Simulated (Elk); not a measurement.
# ZnS: convergence and level of theory in optics, part 2 of 3

Aim: to see which settings the spectrum of ZnS depends on, and what each costs. The cell comes from an older database entry, whose edges can differ from later determinations, mostly by under a per cent.

Elk 11.2.3 (patched build); DFT, PBE, all-electron APW+lo, Dirac cores, scalar-relativistic bands, independent-particle optical response without local fields.

So far. Step 7 (Scissors of 1 eV): ε∞ goes from 6.17 to 5.42 and the main peak goes from 5.94 to 6.94 eV, at about the same cost with the bands' step included (this step alone took 1.6 s, against 1.6 s).

The database entry behind the starting cell differs from later determinations by our own check (about 0.1 % short), so it need not match the best structure at ambient conditions.

## Step 8: Scissors of 1.5 eV

The input, elk.in:

```
tasks
  121

optcomp
  1 1

xctype
  20

nempty
  12

lorbcnd
  .true.

rgkmax
  7.0

swidth
  0.0055124

wplot
  400 100 0
  0.0 0.51449

scissor
  0.055124

sppath
  './'

avec
  0.000000000000 5.106039988739 5.106039988739
  5.106039988739 0.000000000000 5.106039988739
  5.106039988739 5.106039988739 0.000000000000

atoms
  2
  'Zn.in'
  1
  0.750000000000 0.750000000000 0.750000000000   0.000 0.000 0.000
  'S.in'
  1
  0.000000000000 0.000000000000 0.000000000000   0.000 0.000 0.000

ngridk
  11 11 11
```

The run is started by

```sh
$ OMP_NUM_THREADS=4 elk
```

Log:

```text
┌─────────────────────────────────┐
│ Elk code version 11.2.3 started │
└─────────────────────────────────┘

Info(readinput): the functional depends on the density's gradient
 muffin-tin radial points multiplied by    2.00000
 (not where nrmtscf is given)

┌────────────────────┐
│ Current task : 121 │
└────────────────────┘
Info(checkmt): changed muffin-tin radius of species 1 (Zn) from   2.4000 to   2.2810
Info(checkmt): changed muffin-tin radius of species 2 (S) from   2.2000 to   2.0909

Info(findsymcrys): atomic basis shift (lattice) :
  0.2500000000      0.2500000000      0.2500000000
See GEOMETRY.OUT for new atomic positions

Info(dielectric):
 dielectric tensor written to EPSILON_ij.OUT
 optical conductivity written to SIGMA_ij.OUT
 for components
  i = 1, j = 1

┌──────────────────┐
│ Elk code stopped │
└──────────────────┘
```

It took 1.6 s on 4 threads of Intel Xeon Platinum 8488C (Sapphire Rapids), shared host; peak memory 0.04 GiB; 6.4 s of CPU time.

Numbers from this step:

| Quantity | Value |
| --- | --- |
| electronic dielectric constant ε∞, mean over x, y and z (by symmetry where fewer were run) | 5.132 |
| main peak of Im epsilon, first axis | 7.439 eV |

The runs together. Im ε against photon energy; read off at these points:

```
photon energy (eV)  base run  scissors of 1.5 eV
             0.000         0                   0
             0.250    0.0135             0.00579
             0.500    0.0278              0.0117
             0.750    0.0436              0.0178
             1.000    0.0622              0.0243
             1.250    0.0862              0.0314
             1.500     0.122              0.0392
             1.750     0.193              0.0481
             2.000     0.455              0.0584
             2.250     0.498              0.0709
             2.500     0.697              0.0868
             2.750      1.56               0.108
             3.000      1.24               0.142
             3.250      1.62               0.212
             3.500      1.96               0.472
             3.750      2.48               0.513
             4.000      4.66               0.711
             4.250      3.87                1.57
             4.500      5.68                1.25
             4.690      6.83                1.47
             4.750      6.60                1.63
             5.000      5.17                1.97
             5.250      5.40                2.48
             5.500      8.24                4.68
             5.750      10.3                3.88
             5.950      13.0                5.11
             6.000      12.5                5.69
             6.250      11.7                6.60
             6.500      11.5                5.18
             6.750      7.47                5.41
             7.000      6.02                8.25
             7.250      6.50                10.3
             7.455      8.61                13.0
             7.500      8.77                12.5
             7.750      7.54                11.7
             8.000      7.80                11.5
             8.250      5.61                7.47
             8.500      4.96                6.03
             8.750      4.72                6.50
             9.000      3.38                8.78
             9.250      3.34                7.54
             9.500      3.16                7.81
             9.750      2.57                5.62
            10.000      2.50                4.96
            10.250      2.42                4.72
            10.500      2.80                3.38
            10.750      2.40                3.34
            11.000      1.92                3.16
            11.250      1.76                2.58
            11.500      1.62                2.50
            11.750      1.45                2.43
            12.000      1.55                2.80
            12.250      1.64                2.40
            12.500      1.34                1.92
            12.750      1.12                1.76
            13.000      1.15                1.63
            13.250      1.06                1.45
            13.500     0.983                1.55
            13.750     0.834                1.64
```

ε∞ goes from 6.17 to 5.13 and the main peak goes from 5.94 to 7.44 eV, at about the same cost with the bands' step included (this step alone took 1.6 s, against 1.6 s).

## Step 9: Scissors of 2 eV

Changes to elk.in since step 8:

```diff
@@ -26,3 +26,3 @@
 scissor
-  0.055124
+  0.073499
```

The run is started by

```sh
$ OMP_NUM_THREADS=4 elk
```

Log:

```text
┌─────────────────────────────────┐
│ Elk code version 11.2.3 started │
└─────────────────────────────────┘

Info(readinput): the functional depends on the density's gradient
 muffin-tin radial points multiplied by    2.00000
 (not where nrmtscf is given)

┌────────────────────┐
│ Current task : 121 │
└────────────────────┘
Info(checkmt): changed muffin-tin radius of species 1 (Zn) from   2.4000 to   2.2810
Info(checkmt): changed muffin-tin radius of species 2 (S) from   2.2000 to   2.0909

Info(findsymcrys): atomic basis shift (lattice) :
  0.2500000000      0.2500000000      0.2500000000
See GEOMETRY.OUT for new atomic positions

Info(dielectric):
 dielectric tensor written to EPSILON_ij.OUT
 optical conductivity written to SIGMA_ij.OUT
 for components
  i = 1, j = 1

┌──────────────────┐
│ Elk code stopped │
└──────────────────┘
```

The job ended after 1.6 s (4 threads; peak memory 0.04 GiB; 6.4 s of CPU time).

Read-outs, printed or worked out from the files:

* electronic dielectric constant ε∞, mean over x, y and z (by symmetry where fewer were run): 4.880
* main peak of Im epsilon, first axis: 7.940 eV

The runs together. Table of Im ε by photon energy; read off at these points:

```
photon energy (eV)  base run  scissors of 2 eV
              0.00         0                 0
              0.50    0.0278           0.00934
              1.00    0.0622            0.0193
              1.50     0.122            0.0306
              2.00     0.455            0.0445
              2.50     0.697            0.0629
              3.00      1.24            0.0907
              3.50      1.96             0.145
              4.00      4.66             0.475
              4.50      5.68             0.714
              4.69      6.83              1.57
              5.00      5.17              1.25
              5.50      8.24              1.97
              6.00      12.5              4.67
              6.50      11.5              5.69
              7.00      6.02              5.18
              7.50      8.77              8.25
              8.00      7.80              12.5
              8.50      4.96              11.5
              9.00      3.38              6.03
              9.50      3.16              8.78
             10.00      2.50              7.81
             10.50      2.80              4.96
             11.00      1.92              3.39
             11.50      1.62              3.16
             12.00      1.55              2.51
             12.50      1.34              2.80
             13.00      1.15              1.92
             13.50     0.983              1.63
```

ε∞ goes from 6.17 to 4.88 and the main peak goes from 5.94 to 7.94 eV, at about the same cost with the bands' step included (this step alone took 1.6 s, against 1.6 s).

## Step 10: Scissors of 3 eV

Changes to elk.in since step 9:

```diff
@@ -26,3 +26,3 @@
 scissor
-  0.073499
+  0.110248
```

The run is started by

```sh
$ OMP_NUM_THREADS=4 elk
```

Log:

```text
┌─────────────────────────────────┐
│ Elk code version 11.2.3 started │
└─────────────────────────────────┘

Info(readinput): the functional depends on the density's gradient
 muffin-tin radial points multiplied by    2.00000
 (not where nrmtscf is given)

┌────────────────────┐
│ Current task : 121 │
└────────────────────┘
Info(checkmt): changed muffin-tin radius of species 1 (Zn) from   2.4000 to   2.2810
Info(checkmt): changed muffin-tin radius of species 2 (S) from   2.2000 to   2.0909

Info(findsymcrys): atomic basis shift (lattice) :
  0.2500000000      0.2500000000      0.2500000000
See GEOMETRY.OUT for new atomic positions

Info(dielectric):
 dielectric tensor written to EPSILON_ij.OUT
 optical conductivity written to SIGMA_ij.OUT
 for components
  i = 1, j = 1

┌──────────────────┐
│ Elk code stopped │
└──────────────────┘
```

Run time: 1.6 s. Hardware: 4 threads; peak memory 0.04 GiB.

Read-outs, printed or worked out from the files:

```
electronic dielectric constant ε∞, mean over x, y and z (by symmetry where fewer were run) : 4.465
main peak of Im epsilon, first axis                                                        : 8.939 eV
```

The runs together. The Im ε by photon energy; read off at these points:

```
photon energy (eV)  base run  scissors of 3 eV
              0.00         0                 0
              0.50    0.0278           0.00632
              1.00    0.0622            0.0129
              1.50     0.122            0.0202
              2.00     0.455            0.0285
              2.50     0.697            0.0385
              3.00      1.24            0.0513
              3.50      1.96            0.0688
              4.00      4.66            0.0958
              4.50      5.68             0.150
              4.69      6.83             0.196
              5.00      5.17             0.479
              5.50      8.24             0.716
              6.00      12.5              1.25
              6.50      11.5              1.98
              7.00      6.02              4.69
              7.50      8.77              5.69
              8.00      7.80              5.19
              8.50      4.96              8.25
              8.92      3.76              12.9
              9.00      3.38              12.5
              9.50      3.16              11.5
             10.00      2.50              6.03
             10.50      2.80              8.79
             11.00      1.92              7.81
             11.50      1.62              4.97
             12.00      1.55              3.39
             12.50      1.34              3.17
             13.00      1.15              2.51
             13.50     0.983              2.80
```

ε∞ goes from 6.17 to 4.46 and the main peak goes from 5.94 to 8.94 eV, at about the same cost with the bands' step included (this step alone took 1.6 s, against 1.6 s).

## Step 11: RPA with local fields

Local fields let the induced charge screen the field inside the cell, which as a rule lowers ε, most along directions where the density is uneven.

This step: DFT, PBE, all-electron APW+lo, Dirac cores, scalar-relativistic bands, RPA, optical limit (Elk 11.2.3 (patched build)).

Changes to elk.in since step 10:

```diff
@@ -1,3 +1,9 @@
 tasks
-  121
+  320
+
+fxctype
+  1
+
+gmaxrf
+  2.0
 
@@ -25,5 +31,2 @@
 
-scissor
-  0.110248
-
 sppath
```

The run is started by

```sh
$ OMP_NUM_THREADS=4 elk
```

Log:

```text
┌─────────────────────────────────┐
│ Elk code version 11.2.3 started │
└─────────────────────────────────┘

Info(readinput): the functional depends on the density's gradient
 muffin-tin radial points multiplied by    2.00000
 (not where nrmtscf is given)

┌────────────────────┐
│ Current task : 320 │
└────────────────────┘
Info(checkmt): changed muffin-tin radius of species 1 (Zn) from   2.4000 to   2.2810
Info(checkmt): changed muffin-tin radius of species 2 (S) from   2.2000 to   2.0909

Info(findsymcrys): atomic basis shift (lattice) :
  0.2500000000      0.2500000000      0.2500000000
See GEOMETRY.OUT for new atomic positions

Info(tddftlr):
 Dielectric tensor written to EPSILON_TDDFT_ij.OUT
 Inverse written to EPSINV_TDDFT_ij.OUT
 Macroscopic part written to EPSM_TDDFT_ij.OUT
 for components
  i = 1, j = 1

 Faraday angle parameters Δδ and Δβ written to FARADAY.OUT
 MOKE Kerr angle written to KERR_TDDFT.OUT
 Magnetic linear dichroism (MLD) spectrum written to MLD.OUT

 Note that the q-vector is zero and therefore the head of the
 tensor is a 3 × 3 matrix and the wings are 3 × ngrf matrices

┌──────────────────┐
│ Elk code stopped │
└──────────────────┘
```

Elapsed: 2.3 min, on 4 threads; peak memory 0.08 GiB.

This step gave:

- electronic dielectric constant ε∞, mean over x, y and z (by symmetry where fewer were run): 5.582
- main peak of Im epsilon, first axis: 5.953 eV

The runs together. Im ε against photon energy; read off at these points:

```
photon energy (eV)  base run  RPA with local fields
             0.000         0                      -
             0.250    0.0135                 0.0125
             0.500    0.0278                 0.0256
             0.750    0.0436                 0.0402
             1.000    0.0622                 0.0578
             1.250    0.0862                 0.0807
             1.500     0.122                  0.115
             1.750     0.193                  0.187
             2.000     0.455                  0.457
             2.250     0.498                  0.498
             2.500     0.697                  0.695
             2.750      1.56                   1.59
             3.000      1.24                   1.24
             3.250      1.62                   1.62
             3.500      1.96                   1.94
             3.750      2.48                   2.41
             4.000      4.66                   4.52
             4.250      3.87                   3.69
             4.500      5.68                   5.30
             4.690      6.83                   6.48
             4.750      6.60                   6.30
             5.000      5.17                   4.87
             5.250      5.40                   4.74
             5.500      8.24                   6.81
             5.750      10.3                   7.93
             5.950      13.0                   10.1
             6.000      12.5                   9.82
             6.250      11.7                   9.11
             6.500      11.5                   9.47
             6.750      7.47                   6.26
             7.000      6.02                   4.54
             7.250      6.50                   4.28
             7.500      8.77                   5.57
             7.750      7.54                   5.41
             8.000      7.80                   6.34
             8.250      5.61                   4.92
             8.500      4.96                   4.59
             8.750      4.72                   4.36
             9.000      3.38                   3.47
             9.250      3.34                   3.27
             9.500      3.16                   3.38
             9.750      2.57                   2.63
            10.000      2.50                   2.44
            10.250      2.42                   2.21
            10.500      2.80                   2.44
            10.750      2.40                   2.46
            11.000      1.92                   2.12
            11.250      1.76                   1.99
            11.500      1.62                   1.73
            11.750      1.45                   1.58
            12.000      1.55                   1.53
            12.250      1.64                   1.67
            12.500      1.34                   1.62
            12.750      1.12                   1.38
            13.000      1.15                   1.40
            13.250      1.06                   1.28
            13.500     0.983                   1.20
            13.750     0.834                  0.957
```

ε∞ goes from 6.17 to 5.58 and the main peak goes from 5.94 to 5.95 eV, at 9.1 times the base run's time with the bands' step included (this step alone took 2.3 min, against 1.6 s).

## Step 12: RPA with local fields with scissors of 0.5 eV

Changes to elk.in since step 11:

```diff
@@ -31,2 +31,5 @@
 
+scissor
+  0.018375
+
 sppath
```

The run is started by

```sh
$ OMP_NUM_THREADS=4 elk
```

Log:

```text
┌─────────────────────────────────┐
│ Elk code version 11.2.3 started │
└─────────────────────────────────┘

Info(readinput): the functional depends on the density's gradient
 muffin-tin radial points multiplied by    2.00000
 (not where nrmtscf is given)

┌────────────────────┐
│ Current task : 320 │
└────────────────────┘
Info(checkmt): changed muffin-tin radius of species 1 (Zn) from   2.4000 to   2.2810
Info(checkmt): changed muffin-tin radius of species 2 (S) from   2.2000 to   2.0909

Info(findsymcrys): atomic basis shift (lattice) :
  0.2500000000      0.2500000000      0.2500000000
See GEOMETRY.OUT for new atomic positions

Info(tddftlr):
 Dielectric tensor written to EPSILON_TDDFT_ij.OUT
 Inverse written to EPSINV_TDDFT_ij.OUT
 Macroscopic part written to EPSM_TDDFT_ij.OUT
 for components
  i = 1, j = 1

 Faraday angle parameters Δδ and Δβ written to FARADAY.OUT
 MOKE Kerr angle written to KERR_TDDFT.OUT
 Magnetic linear dichroism (MLD) spectrum written to MLD.OUT

 Note that the q-vector is zero and therefore the head of the
 tensor is a 3 × 3 matrix and the wings are 3 × ngrf matrices

┌──────────────────┐
│ Elk code stopped │
└──────────────────┘
```

The job ended after 1.8 min (4 threads; peak memory 0.07 GiB; 6.7 min of CPU time).

This step gave:

| Quantity | Value |
| --- | --- |
| electronic dielectric constant ε∞, mean over x, y and z (by symmetry where fewer were run) | 5.231 |
| main peak of Im epsilon, first axis | 6.453 eV |

The runs together. Im ε against photon energy; read off at these points:

```
photon energy (eV)  base run  RPA with local fields with scissors of 0.5 eV
              0.00         0                                              -
              0.50    0.0278                                         0.0181
              1.00    0.0622                                         0.0392
              1.50     0.122                                         0.0683
              2.00     0.455                                          0.124
              2.50     0.697                                          0.464
              3.00      1.24                                          0.700
              3.50      1.96                                           1.24
              4.00      4.66                                           1.94
              4.50      5.68                                           4.52
              4.69      6.83                                           4.01
              5.00      5.17                                           5.31
              5.50      8.24                                           4.88
              6.00      12.5                                           6.81
              6.44      11.9                                           10.1
              6.50      11.5                                           9.83
              7.00      6.02                                           9.50
              7.50      8.77                                           4.56
              8.00      7.80                                           5.58
              8.50      4.96                                           6.37
              9.00      3.38                                           4.61
              9.50      3.16                                           3.49
             10.00      2.50                                           3.40
             10.50      2.80                                           2.46
             11.00      1.92                                           2.45
             11.50      1.62                                           2.13
             12.00      1.55                                           1.74
             12.50      1.34                                           1.54
             13.00      1.15                                           1.63
             13.50     0.983                                           1.41
```

ε∞ goes from 6.17 to 5.23 and the main peak goes from 5.94 to 6.45 eV, at 7.3 times the base run's time with the bands' step included (this step alone took 1.8 min, against 1.6 s). Kernel and scissors change together here, so their effects are mixed.

(Part 2 of 3 ends here.)

[Machine, clock and banner lines and Python warnings are left out of the logs.]

[Logs are printed without paths, hosts, clocks, repeated set-up lines and the standing remarks that a program may print on its own settings, such as how far it seeks lower states.]

[Hosts, paths, dates, database ids (printed as entryN), source tags and the programs' standing remarks are cut or masked in the printed files.]
